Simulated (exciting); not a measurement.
Consider NaYS2, space group R-3m.

```xyz
4
Lattice="1.9802 1.1433 6.6223 -1.9802 1.1433 6.6223 0.0000 -2.2865 6.6223" Properties=species:S:1:pos:R:3 pbc="T T T"
Y     0.0000    0.0000    9.9335
S     0.0000    0.0000   15.0473
S     0.0000    0.0000    4.8197
Na    0.0000    0.0000    0.0000
```

Absorber: atom 4, with 6 S at 2.91 Å (octahedral, site symmetry -3m). Method: exciting, all-electron LAPW+lo, LDA, exchange and screened direct term (singlet BSE), 3×3×3 shifted k points, 36 conduction bands, |G+q| up to 3 bohr⁻¹, full RPA screening with nempty = 65, Lorentzian half width 0.45 eV.

**Question.** What does the Na K spectrum look like, and is there a bound core exciton?

Bound core exciton? No bright one: the first bright state (over 5 % of the brightest) lies at 0.62 eV from the Kohn–Sham onset; weaker or dark states reach down to -0.52 eV. Maxima (height): 2.3 eV (1.00), 5.4 eV (0.58), 10.3 eV (0.36), 13.5 eV (0.29) and 15.5 eV (0.31).

Energy from the Kohn–Sham onset, core level to the lowest empty state found on the meshes used; Im ε in relative units:

| E (eV) | Im ε |
| --- | --- |
| -2.5 | 0.02 |
| -2.0 | 0.03 |
| -1.5 | 0.04 |
| -1.0 | 0.05 |
| -0.5 | 0.07 |
| 0.0 | 0.12 |
| 0.5 | 0.20 |
| 1.0 | 0.35 |
| 1.5 | 0.64 |
| 2.0 | 0.94 |
| 2.5 | 0.97 |
| 3.0 | 0.77 |
| 3.5 | 0.64 |
| 4.0 | 0.60 |
| 4.5 | 0.56 |
| 5.0 | 0.55 |
| 5.5 | 0.58 |
| 6.0 | 0.48 |
| 6.5 | 0.45 |
| 7.0 | 0.45 |
| 7.5 | 0.42 |
| 8.0 | 0.39 |
| 8.5 | 0.36 |
| 9.0 | 0.34 |
| 9.5 | 0.35 |
| 10.0 | 0.35 |
| 10.5 | 0.36 |
| 11.0 | 0.35 |
| 11.5 | 0.32 |
| 12.0 | 0.29 |
| 12.5 | 0.27 |
| 13.0 | 0.26 |
| 13.5 | 0.29 |
| 14.0 | 0.27 |
| 14.5 | 0.26 |
| 15.0 | 0.27 |
| 15.5 | 0.31 |
| 16.0 | 0.30 |
| 16.5 | 0.29 |
| 17.0 | 0.23 |
| 17.5 | 0.21 |
| 18.0 | 0.21 |
| 18.5 | 0.24 |

With 27 k points the binding energies are rough, and fine structure above the first lines is partly noise of the mesh. Exchange and the short-range direct term aren't converged in the kernel cutoff. The zero comes from the shifted mesh, which comes near the band minimum without meeting it. The Kohn–Sham onset, 1024 eV, is no photon energy (tabulated edge of the element: 1070.8 eV): the scale needs a rigid shift. No quasiparticle correction widens the gap or stretches the bands. Vibrations and energy-dependent lifetimes are left out. The structure is a published determination, not relaxed.

Wall times in the study that this comes from, which may hold more runs than are used here (exciting, LDA, LAPW, NaYS2, 4 atoms, k-mesh 3×3×3), all on 2 MPI ranks of AMD EPYC 9R14 (Zen 4), shared host:

| run | empty bands | runs | wall time |
| --- | --- | --- | --- |
| SCF | – | 2 | 26 s each |
| core-level BSE | 36 | 1 | 16 min |

Each time is that of one step. Some steps read the files of earlier runs, which need not all be listed here.

[Banner, clock and machine lines of the logs are left out without a mark of their own.]

[Logs are printed without paths, hosts, clocks, repeated set-up lines and the standing remarks that a program may print on its own settings, such as how far it seeks lower states.]

[Hosts, paths, dates, database ids (printed as entryN), source tags and the programs' standing remarks are cut or masked in the printed files.]
